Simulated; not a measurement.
## CdSe: B_T against temperature, fitted and tested on a withheld row

System: CdSe, 1 Cd and 1 Se in the cell, space group F-43m. Cell as run: a = 4.444, b = 4.444, c = 4.444 Å, angles 60.0, 60.0, 60.0°, 2 atoms. From the study “CdSe (F-43m): thermal expansion from first principles”.

Method: DFT RPBE, scalar-relativistic, plane waves, PAW. Settings shared by all rows: cutoff 487.2 eV, 12×12×12 k-mesh, fixed occupations, search for lower states off, 4×4×4 q-mesh, PAW set soft 2. The program's warnings: phonon interpolation lacks quadrupole term and thermal expansion settings.

Quasi-harmonic; a, b, c are the run's own cell vectors.

Results; the value marked ? is withheld:

```
temperature (K)  B_T (GPa)
              0      38.53
             50      38.36
            100      37.90
            150      37.37
            200      36.83
            250      36.28
         298.15      35.75
            300          ?
            350      35.17
            400      34.62
            450      34.06
            500      33.50
            550      32.95
            600      32.39
            650      31.83
            700      31.27
            750      30.71
            800      30.15
```

What B_T should the row at temperature = 300 K hold? Fit a suitable law to the other rows.

**Law.** Once most modes are excited, both the growth of the volume and the vibrations' own part of the curvature go almost in proportion to T, so B_T is close to a straight line. Only rows from 300 K up are used. In symbols, B_T = c0 + c1 τ, τ = T/100 K, with B_T in GPa.

**Fit.** Least squares on 10 rows: the means are 5.75 for τ and 32.665 for the value; the sums about the means are Sxx = 20.625 and Sxy = -23.0175. So c1 = Sxy/Sxx = -1.116 and c0 = 32.665 − c1 × 5.75 = 39.082.

```
temperature (K)    τ  computed     fit  computed − fit
            350  3.5     35.17  35.176          -0.006
            400    4     34.62  34.618           0.002
            450  4.5     34.06  34.060           0.000
            500    5     33.50  33.502          -0.002
            550  5.5     32.95  32.944           0.006
            600    6     32.39  32.386           0.004
            650  6.5     31.83  31.828           0.002
            700    7     31.27  31.270           0.000
            750  7.5     30.71  30.712          -0.002
            800    8     30.15  30.154          -0.004
```

The modulus falls by 1.12 GPa for each 100 K, 3.1 % of its value at 300 K.

**Prediction.** At temperature = 300 K, τ = 3, so the law predicts 35.734 GPa. The computed value is 35.73 GPa, within one unit of its last digit of the prediction. The row lies beyond the fitted rows, so this is an extrapolation. The miss is of the size of the rounding of the printed values.

Cost of the run (DFPT phonons and thermal expansion, RPBE, CdSe, 2 atoms, k-mesh 12×12×12, cutoff 487.2 eV, q-mesh 4×4×4): 39 min of wall time on 8 threads of Arm Neoverse V1, shared host.

[Logs are printed without paths, hosts, clocks, repeated set-up lines and the standing remarks that a program may print on its own settings, such as how far it seeks lower states.]

[Hosts, paths, dates, database ids (printed as entryN), source tags and the programs' standing remarks are cut or masked in the printed files.]

[A step with changed settings may run another functional than the one named; its input shows which.]

[Pressures of single members of a volume series are the stress at the run's cutoff; with an incomplete basis they can lie off −dE/dV of the same runs, and they are not shown converged.]
